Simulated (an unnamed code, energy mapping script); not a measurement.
# MnS2 monolayer: energy mapping under PBE+U with a computed U

Aim: the exchange couplings of MnS2 monolayer from the energies of a few collinear orders, and the ordering temperature that they give.

Calculated with the unnamed code; PBE with U on Mn d by linear response, ortho-atomic projectors; plane waves, U on orthogonalised atomic orbitals unless named otherwise, collinear spin, no spin–orbit coupling.

## Step 1: Starting point

The cell holds 3 atoms: 1 Mn and 2 S. Its edges and angles: a = 3.362 Å, b = 3.362 Å, c = 17.614 Å, α = 90.0°, β = 90.0°, γ = 120.0°. It derives from MnS2. one layer cut from the bulk crystal, unrelaxed, 15 A of vacuum. Vacuum lies along c.

The cell comes from a database of computed structures, and need not be the one that the compound takes in experiment.

With a computed U no number in the result is fitted to experiment, though U carries the errors of its own one-shot run.

## Step 2: Computing U

A small shift of the shell's potential moves charge, once with all else frozen (χ₀) and once with the crystal screening it (χ); U is the difference of their inverses, taken as matrices. The response is summed over a mesh of wavevectors, so that a shifted site feels less of its own images.

input.yaml

```yaml
crystal:
  lattice:
    - [3.362157862, 0.0, 0.0]
    - [-3.362157862, 5.82342824, 0.0]
    - [0.0, 0.0, 17.614128]
  atoms:
    - { symbol: Mn, position: [0.0, 0.0, 0.5], spin: 4.5 }
    - { symbol: Mn, position: [0.0, 0.5, 0.5], spin: -4.5 }
    - { symbol: S, position: [0.333333333, 0.333333334, 0.574205] }
    - { symbol: S, position: [0.333333333, 0.833333333, 0.574205] }
    - { symbol: S, position: [0.666666667, 0.166666666, 0.425795] }
    - { symbol: S, position: [0.666666667, 0.666666667, 0.425795] }
magnetization:
  spin_polarized: true
kpoints:
  mp_grid: { grid: [8, 4, 1] }
hamiltonian:
  xc: pbe
  hubbard:
    sites: [{ species: Mn, l: d, u_eff: linear-response }]
    projectors: ortho-atomic
    lr: { qmesh: [2, 1, 1], qmesh_shift: [0.5, 0.5, 0.0] }
scf:
  occupations: { method: fermi_dirac, width: 0.05 }
output:
  eigenvalues: true
```

The run is started by

```bash
$ dft run input.yaml --threads 4 --pin off --max-ram 8192MiB --backend cpu --events-out ev --progress --plain --runs-dir out
```

Numbers of over 12 decimals in the logs are rounded to 6 here.

Log:

```text
Engine: dft, aarch64-unknown-linux-gnu
Pseudopotentials: kind: paw
Pseudopotential: Mn, paw, valence charge 15, recommended cutoff 420 eV (normal), Mn.paw
Pseudopotential: S, paw, valence charge 6, recommended cutoff 420 eV (normal), S.paw
Functional definition: PBE
  parameter kappa = 0.804
  parameter beta = 0.066725
  exchange = pbe_x(kappa = kappa, mu = beta*pi^2/3)
  correlation = pbe_c(beta = beta)
davidson cushion auto → off  (block headroom 11 ≥ Hubbard manifold empty extent 5; pin scf.eigensolver.cushion to override)
LR-U cycle 1: input U_eff = [0.000, 0.000] eV
Crystal: 6 atoms, lattice volume = 344.872 Å³
Basis set: ecut = 420 eV, 6743 PW (Γ)
Bands: 38, of which v1, the nominal top of the filled ones, is band 27 counted from 1 (26 counted from 0)
Symmetry: 4 space group operations
Space group: P2/m (ITA 10), of the structure as read, at distance tolerance 7.0e-5 Å
Magnetic group: BNS 10.49 (UNI 56), of the structure as read, at distance tolerance 7.0e-5 Å
k-points: 13 of 32
Non-local potential: Mn, projectors of the file, l = 0: 3, l = 1: 2, l = 2: 3, l = 3: 1
Non-local potential: S, projectors of the file, l = 0: 2, l = 1: 2, l = 2: 2
PAW form: soft (Blöchl's): semilocal exchange-correlation on the pseudo side does not see the compensation charge
PAW one-centre angular grid: Mn, 590 points (default); XC on 64 Gauss nodes
PAW one-centre angular grid: S, 110 points (default); XC on 64 Gauss nodes
Initial density: superposition of atomic densities (neutral atoms: chi_scale 0, normalization atom)
Starting moments: Σ|m| = 9 μB on 2 of 6 sites
Starting magnetic order: antiferromagnet; a translation exchanges its spin sublattices: spin-degenerate at every k-point
Initial wavefunctions: pseudopotential atomic-orbital guess
Functional: x = pbe(κ = 0.804, μ = 0.219515), c = pbe(β = 0.066725)
the translation (0, 0.5, 0) carries every atom to within crystal.symmetry.tolerance of an atom of its element with the starting moment reversed, but both spin channels are solved: the dense FFT box has an odd point count along it
iter 1 solved again at ethr=3.23e-3 eV; its pass at ethr=1.00e-1 eV (dr2=1.75e0 eV) is discarded
SCF iter   1: F=—  HF=-11408.080428 eV  |F-HF|=—  |Δ(HF+E_count)|=         —  Δρ=3.38e-2 (↑3.38e-2 ↓3.38e-2)  dr2=1.79e0  dr2_m=3.21e0  M=0.000 μB ∫|m|=7.270 μB  β_m=0.30  ethr=3.23e-3  ⟨swp⟩=9.4  Hψ=5810  notcnv=0
preconditioner: auto → Resta (q_TF=auto, 2.003 Å⁻¹)  ε∞=3.0  [insulator: Δε(μ)=0.196 eV  Ē_g=8.804 eV  σ=0.050 eV  W_gap=0.74  n_scr=38 (ndim 8)  ℏωp=12.3 eV  f_vac=0.643  D(μ)=0.79/eV (n_scr^D=2)  ε∞_Penn≈3.0  vacuum switching on, ρ_ref=5.6e-3 e/Å³]
spin=Collinear: Resta preconditioning applied to the charge; magnetization (m = ρ↑ − ρ↓) channel mixes plain (no charge-response kernel on spin).
SCF iter   2: F=—  HF=-11408.552090 eV  |F-HF|=—  |Δ(HF+E_count)|=   4.72e-1  Δρ=2.48e-2 (↑2.48e-2 ↓2.48e-2)  dr2=1.14e0  dr2_m=1.79e0  M=0.000 μB ∫|m|=7.096 μB  β_m=0.30  ethr=3.23e-3  ⟨swp⟩=4.0  Hψ=2150  notcnv=0  defer=11
SCF iter   3: F=—  HF=-11408.843252 eV  |F-HF|=—  |Δ(HF+E_count)|=   2.91e-1  Δρ=1.99e-2 (↑1.99e-2 ↓1.99e-2)  dr2=5.26e-1  dr2_m=1.11e0  M=-0.000 μB ∫|m|=7.033 μB  β_m=0.30  ethr=2.12e-3  ⟨swp⟩=4.7  Hψ=2211  notcnv=0  defer=14
iter 4 solved again at ethr=7.52e-5 eV; its pass at ethr=9.74e-4 eV (dr2=4.06e-2 eV) is discarded
SCF iter   4: F=—  HF=-11408.986517 eV  |F-HF|=—  |Δ(HF+E_count)|=   1.43e-1  Δρ=1.42e-2 (↑1.42e-2 ↓1.42e-2)  dr2=4.20e-2  dr2_m=6.26e-1  M=-0.000 μB ∫|m|=6.936 μB  β_m=0.30  ethr=7.52e-5  ⟨swp⟩=4.2  Hψ=4887  notcnv=0  defer=17
SCF iter   5: F=—  HF=-11409.118749 eV  |F-HF|=—  |Δ(HF+E_count)|=   1.32e-1  Δρ=1.15e-2 (↑1.15e-2 ↓1.15e-2)  dr2=5.14e-2  dr2_m=4.12e-1  M=-0.000 μB ∫|m|=6.842 μB  β_m=0.30  ethr=7.52e-5  ⟨swp⟩=4.7  Hψ=3137  notcnv=0  defer=11
[...]
spin-set hold released at iteration 9 (site moments contracting): the magnetisation degrees of freedom join the quasi-Newton model from the next iteration; the mixer history was flushed
[...]
SCF 1 converged in 24 iterations: F = -11409.282742 eV  dr2 = 1.88e-12
[...]
LR-U reference ψ shed before the perturbed-orbit SCFs — 0.10 GiB of wavefunction and exchange-operator storage released
NSCF: frozen V_eff on 13 k-points
the translation (0, 0.5, 0) carries every atom to within crystal.symmetry.tolerance of an atom of its element with the starting moment reversed, but both spin channels are solved: the SCF whose density it solves on was not solved under it
NSCF: frozen V_eff on 64 k-points
the translation (0, 0.5, 0) carries every atom to within crystal.symmetry.tolerance of an atom of its element with the starting moment reversed, but both spin channels are solved: the SCF whose density it solves on was not solved under it
DFPT response loops at q = (0.25, -0.5, 0) (fractional): preconditioner auto → none (partly filled bands, converged f_vac=0.653); β = 0.30; Broyden in place of MSR1
LR-U cycle 1: largest |computed − input| of the U and V asked for = 5.1145 eV
LR-U result after 1 cycle(s), on the 2×1×1 q mesh at shift [0.5, 0.5, 0]:
  orbit [0]: n₀ = 5.5998, χ₀ = -0.6659 eV⁻¹, χ = -0.1511 eV⁻¹, U = 5.114 eV, projected Ū = 5.114 eV over the magnetic orbit of site 0 (written back: yes)
  orbit [1]: n₀ = 5.5998, χ₀ = -0.6659 eV⁻¹, χ = -0.1511 eV⁻¹, U = 5.114 eV, projected Ū = 5.114 eV over the magnetic orbit of site 0 (written back: yes)
  q = [0.2500, -0.5000, 0.0000], weight 1.0000: sites [0] shifted on 32 pairs of k-points with 38 bands, 9 passes, the loops' stops and last bands leave some 8.5e-5 eV⁻¹ in χ
the translation (0, 0.5, 0) carries every atom to within crystal.symmetry.tolerance of an atom of its element with the starting moment reversed, but both spin channels are solved: the dense FFT box has an odd point count along it
[...]
spin=Collinear: Resta preconditioning applied to the charge; magnetization (m = ρ↑ − ρ↓) channel mixes plain (no charge-response kernel on spin).
[...]
spin-set hold released at iteration 15 (site moments contracting): the magnetisation degrees of freedom join the quasi-Newton model from the next iteration; the mixer history was flushed
[...]
SCF 2 converged in 23 iterations: F = -11403.310588 eV  dr2 = 1.44e-9
[...]
SCF converged after 23 iterations
Magnetization: 0.0000 μB (27.0000 up, 27.0000 down)
Absolute magnetization: 8.6554 μB (∫|ρ↑−ρ↓|, with the PAW one-centre terms)
Spin contamination: 3.9085 ħ² per cell (⟨S²⟩ above its minimum at these occupations)
Per-site moments (μB) at R_I (Å): [(3.449609, 0.965323), (-3.449607, 0.965323), (0.091716, 0.965323), (-0.091715, 0.965323), (-0.091715, 0.965323), (0.091716, 0.965323)]
Free energy (F): -11403.310588 eV
Harris-Foulkes:  -11403.310588 eV  (|F-HF|=2.91e-9)
Internal energy: -11403.297451 eV  (E = F + TS)
E sigma→0 (E₀):  -11403.304020 eV
Entropy (-TS):   -0.013137 eV (-2.189 meV/atom)
Fermi energy:    -1.513446 eV
--- Per-component energies (eV) ---
  E_band       = -1193.201767
  E_kinetic    = 1029.825824
  E_local      = -30623.684904  (includes V_loc(G=0)·N_el)
  E_nonlocal   = 602.755636
  E_hartree    = 14535.204286
  E_xc         = -614.395603
  E_vxc        = -638.675905  (∫ρ·V_xc dr)
  E_hubbard    = 4.855664  (on-site DFT+U / exact-exchange correction)
  E_vhub       = -18.145341  (the Hubbard potential's part of the band-sum identity)
  E_paw        = -5001.936373  (= ΣΔE_a)
  E_vpaw       = -615.686009  (= ΣTr[D̂ρ^β])
  E_aug_tail   = -0.000012  (compensation charges beyond the density's cutoff)
  E_ewald      = 8664.078031
  E_smearing   = -0.013137  (= −TS)
  E_closure    = 0.000000  (closes the sum)
  Σ components = -11403.310588   (vs F -11403.310588, Δ=0.00e0)
--- Band table (eV; the first three rows and the last of 26) ---
  k-point 0 ↑: bands = [... 23 lower, -3.3696, -2.6533, -1.4845, -1.4771, -0.4233, -0.2624, 0.8186, 1.8324, ... 7 higher]
  k-point 1 ↑: bands = [... 23 lower, -3.0268, -2.4746, -2.2935, -1.8241, -0.6934, -0.2189, 0.8176, 1.8372, ... 7 higher]
  k-point 2 ↑: bands = [... 23 lower, -2.5823, -2.5110, -2.3745, -2.2320, -1.2905, -0.0583, 0.8105, 1.5030, ... 7 higher]
  k-point 12 ↓: bands = [... 23 lower, -4.1012, -4.0079, -3.1102, -3.1028, -1.3674, -0.4769, 1.0231, 1.5952, ... 7 higher]
Occupation matrices written to <dir>
```

Run time: 66 s. Hardware: 4 threads of Arm Neoverse V2, shared host; peak memory 1.9 GiB; 4.3 min of CPU time.

Bare and screened response, and U:

| site | electrons | χ₀ (1/eV) | χ (1/eV) | U (eV) |
| --- | --- | --- | --- | --- |
| Mn1 | 5.600 | -0.6659 | -0.1511 | 5.11 |
| Mn2 | 5.600 | -0.6659 | -0.1511 | 5.11 |

For Mn1 the on-site elements alone give 1/χ₀ − 1/χ = 5.11 eV, the inverses of the full matrices 5.11 eV, and the program reports 5.11 eV. The state, moments and gap printed next belong to the closing SCF at this U.

The mean over each element's sites is typed into the runs below, where the first set of runs used U = 4 eV on Mn d, ortho-atomic projectors.

## Step 3: One set of occupation matrices for all orders

A corrected shell can settle in several orbital fillings. One parallel run, with an occupation width a fifth wider than the orders use, therefore is to supply the occupation matrices. All orders start from them.

input.yaml

```yaml
crystal:
  lattice:
    - [3.362157862, 0.0, 0.0]
    - [-1.681078931, 2.91171412, 0.0]
    - [0.0, 0.0, 17.614128]
  atoms:
    - { symbol: Mn, position: [0.0, 0.0, 0.5], spin: 4.5 }
    - { symbol: S, position: [0.333333333, 0.666666667, 0.574205] }
    - { symbol: S, position: [0.666666667, 0.333333333, 0.425795] }
magnetization:
  spin_polarized: true
kpoints:
  mp_grid: { grid: [9, 9, 1] }
hamiltonian:
  xc: pbe
  hubbard:
    sites: [{ species: Mn, l: d, u_eff: 5.11 }]
    projectors: ortho-atomic
scf:
  occupations: { method: fermi_dirac, width: 0.06 }
output:
  eigenvalues: true
```

Log:

```text
[...]
Crystal: 3 atoms, lattice volume = 172.436 Å³
Basis set: ecut = 420 eV, 3383 PW (Γ)
Bands: 20, of which v1, the nominal top of the filled ones, is band 14 counted from 1 (13 counted from 0)
Symmetry: 12 space group operations
[...]
k-points: 12 of 81
[...]
Starting moments: Σ|m| = 4.5 μB on 1 of 3 sites
[...]
SCF iter   1: F=—  HF=-5701.034831 eV  |F-HF|=—  |Δ(HF+E_count)|=         —  Δρ=1.93e-2 (↑1.83e-2 ↓1.93e-2)  dr2=8.39e-1  dr2_m=3.91e-1  M=3.073 μB ∫|m|=4.913 μB  β_m=0.30  ethr=3.10e-3  ⟨swp⟩=9.5  Hψ=3191  notcnv=0
[...]
SCF iter  22: F=-5701.757240 eV  HF=-5701.757240 eV  |F-HF|=9.60e-9  |Δ(HF+E_count)|=   6.13e-7  Δρ=3.00e-6 (↑2.50e-6 ↓3.00e-6)  dr2=3.29e-8  dr2_m=1.03e-8  M=3.000 μB ∫|m|=4.658 μB  ethr=3.70e-10  ⟨swp⟩=8.2  Hψ=2124  notcnv=0
SCF 1 converged in 22 iterations: F = -5701.757240 eV  dr2 = 3.29e-8
[...]
Symmetry: 4 space group operations
k-points: 25 of 81
[...]
Starting moments: Σ|m| = 4.5 μB on 1 of 3 sites; this step starts from the density that it was given
[...]
SCF 2 converged in 6 iterations: F = -5701.757240 eV  dr2 = 7.76e-9
[...]
SCF 3 converged in 7 iterations: F = -5701.757240 eV  dr2 = 2.18e-9
an SCF from another whole filling of 1 corrected shell (1 electron), with 8 of the crystal's symmetry operations given up (25 k-points in place of 12), reached no lower state that the run goes on to. This is no proof of a minimum. Whole fillings of corrected shells: 2 of 2 tried, 0 with no close
SCF converged after 22 iterations
Magnetization: 3.0004 μB (15.0002 up, 11.9998 down)
Absolute magnetization: 4.6569 μB (∫|ρ↑−ρ↓|, with the PAW one-centre terms)
[...]
Per-site moments (μB) at R_I (Å): [(3.536281, 0.965323), (-0.298459, 0.965323), (-0.298459, 0.965323)]
Free energy (F): -5701.757240 eV
[...]
Internal energy: -5701.748831 eV  (E = F + TS)
E sigma→0 (E₀):  -5701.753035 eV
Entropy (-TS):   -0.008409 eV (-2.803 meV/atom)
Fermi energy:    -1.342402 eV
[...]
--- Band table (eV; the first three rows and the last of 24) ---
  k-point 0 ↑: bands = [... 10 lower, -6.6636, -4.2544, -2.4402, -1.2585, -1.2585, 0.2875, 0.2875, 3.7371, ... 2 higher]
  k-point 1 ↑: bands = [... 10 lower, -6.6706, -4.3060, -2.2645, -1.8690, -1.4399, -0.3939, 0.1809, 3.9886, ... 2 higher]
  k-point 2 ↑: bands = [... 10 lower, -6.6967, -4.5195, -3.0867, -2.1263, -1.9697, -1.2310, 0.0376, 4.5737, ... 2 higher]
  k-point 11 ↓: bands = [... 10 lower, -3.6565, -3.6565, 1.5612, 1.5612, 1.6518, 2.1365, 2.1365, 5.9501, ... 2 higher]
Occupation matrices written to <dir>
```

Elapsed: 20 s, on 4 threads; peak memory 0.69 GiB; 77 s of CPU time.

This step gave:

| Item | Value |
| --- | --- |
| final state | ferromagnetic |
| electrons in the corrected shells | 5.429 e |
| largest moment | 3.536 μB |

## Step 4: Run 1 (parallel; cell A, 6 atoms)

The parallel order is the zero of energy for this cell and mesh.

input.yaml

```yaml
crystal:
  lattice:
    - [3.362157862, 0.0, 0.0]
    - [-3.362157862, 5.82342824, 0.0]
    - [0.0, 0.0, 17.614128]
  atoms:
    - { symbol: Mn, position: [0.0, 0.0, 0.5], spin: 4.5 }
    - { symbol: Mn, position: [0.0, 0.5, 0.5], spin: 4.5 }
    - { symbol: S, position: [0.333333333, 0.333333334, 0.574205] }
    - { symbol: S, position: [0.333333333, 0.833333333, 0.574205] }
    - { symbol: S, position: [0.666666667, 0.166666666, 0.425795] }
    - { symbol: S, position: [0.666666667, 0.666666667, 0.425795] }
magnetization:
  spin_polarized: true
kpoints:
  mp_grid: { grid: [10, 5, 1] }
hamiltonian:
  xc: pbe
  hubbard:
    sites:
      - { species: Mn, l: d, u_eff: 5.11 }
      - { site: 0, l: d, u_eff: 5.11, starting_ns: [{ spin: up, occupation_matrix: mn1_major }, { spin: down, occupation_matrix: mn1_minor }] }
      - { site: 1, l: d, u_eff: 5.11, starting_ns: [{ spin: up, occupation_matrix: mn1_major }, { spin: down, occupation_matrix: mn1_minor }] }
    projectors: ortho-atomic
    occupation_matrices:
      mn1_major:
        matrix:
          - [0.992, 0.0, 0.0, 0.0, 0.0]
          - [0.0, 0.874, 0.0, 0.0, -0.082]
          - [0.0, 0.0, 0.874, -0.082, 0.0]
          - [0.0, 0.0, -0.082, 0.937, 0.0]
          - [0.0, -0.082, 0.0, 0.0, 0.937]
      mn1_minor:
        matrix:
          - [0.054, 0.0, 0.0, 0.0, 0.0]
          - [0.0, 0.232, 0.0, 0.0, 0.124]
          - [0.0, 0.0, 0.232, 0.124, 0.0]
          - [0.0, 0.0, 0.124, 0.148, 0.0]
          - [0.0, 0.124, 0.0, 0.0, 0.148]
scf:
  occupations: { method: fermi_dirac, width: 0.05 }
output:
  eigenvalues: true
```

Log:

```text
[...]
Crystal: 6 atoms, lattice volume = 344.872 Å³
Basis set: ecut = 420 eV, 6743 PW (Γ)
Bands: 38, of which v1, the nominal top of the filled ones, is band 27 counted from 1 (26 counted from 0)
Symmetry: 8 space group operations
[...]
k-points: 18 of 50
[...]
Starting moments: Σ|m| = 9 μB on 2 of 6 sites
[...]
SCF iter  14: F=-11403.509289 eV  HF=-11403.509289 eV  |F-HF|=1.75e-8  |Δ(HF+E_count)|=   1.99e-6  Δρ=3.28e-6 (↑3.28e-6 ↓2.26e-6)  dr2=1.89e-8  dr2_m=2.02e-8  M=6.000 μB ∫|m|=9.293 μB  ethr=1.85e-10  ⟨swp⟩=10.8  Hψ=5548  notcnv=0
SCF 1 converged in 14 iterations: F = -11403.509289 eV  dr2 = 1.89e-8
[...]
SCF converged after 14 iterations
Magnetization: 6.0001 μB (30.0001 up, 23.9999 down)
Absolute magnetization: 9.2905 μB (∫|ρ↑−ρ↓|, with the PAW one-centre terms)
[...]
Per-site moments (μB) at R_I (Å): [(3.530459, 0.965323), (3.530459, 0.965323), (-0.295641, 0.965323), (-0.295641, 0.965323), (-0.295641, 0.965323), (-0.295641, 0.965323)]
Free energy (F): -11403.509289 eV
[...]
Internal energy: -11403.498396 eV  (E = F + TS)
E sigma→0 (E₀):  -11403.503842 eV
Entropy (-TS):   -0.010893 eV (-1.815 meV/atom)
Fermi energy:    -1.298883 eV
[...]
--- Specified on-site occupations, and those of the state reported ---
  electrons in the specified blocks: 10.8560 specified, 10.8583 found
  site 0 (l=d) ↑: largest change of an orbital's occupation 0.0012; electrons 4.6140 specified, 4.6116 found; spectral distance 0.0016
[...]
site 1 (l=d) ↓: largest change of an orbital's occupation 0.0012; electrons 0.8140 specified, 0.8175 found; spectral distance 0.0019
[...]
--- Band table (eV; the first three rows and the last of 36) ---
  k-point 0 ↑: bands = [... 23 lower, -4.8647, -4.2542, -3.3234, -3.2180, -2.4382, -1.2569, -1.2569, -0.4094, ... 7 higher]
  k-point 1 ↑: bands = [... 23 lower, -4.7476, -4.2949, -3.1738, -2.9888, -2.2887, -1.7687, -1.4035, -0.5614, ... 7 higher]
  k-point 2 ↑: bands = [... 23 lower, -4.4586, -3.8524, -2.8550, -2.6879, -2.4457, -2.0420, -1.8408, -1.1776, ... 7 higher]
  k-point 17 ↓: bands = [... 23 lower, -3.2147, 1.1445, 1.1445, 1.4435, 1.4435, 1.8978, 1.8978, 2.1696, ... 7 higher]
Occupation matrices written to <dir>
```

Wall time 9.2 s (4 threads); peak memory 0.97 GiB; 35 s of CPU time.

Spin moment in the sphere by atom:

| atom | spin moment in the sphere (μB) |
| --- | --- |
| Mn1 | 3.53 |
| Mn2 | 3.53 |
| S3 | -0.30 |
| S4 | -0.30 |
| S5 | -0.30 |
| S6 | -0.30 |

The run ends ferromagnetic.

[end of part 1 of 3]

[Logs and program files are shortened in this print: banners, set-up blocks, solver, clock and traceback lines can be left out without a mark of their own.]

[Logs are printed without paths, hosts, clocks, repeated set-up lines and the standing remarks that a program may print on its own settings, such as how far it seeks lower states.]

[Hosts, paths, dates, database ids (printed as entryN), source tags and the programs' standing remarks are cut or masked in the printed files.]

[Where a cell is said to come from a database of computed structures, the database is the Materials Project.]
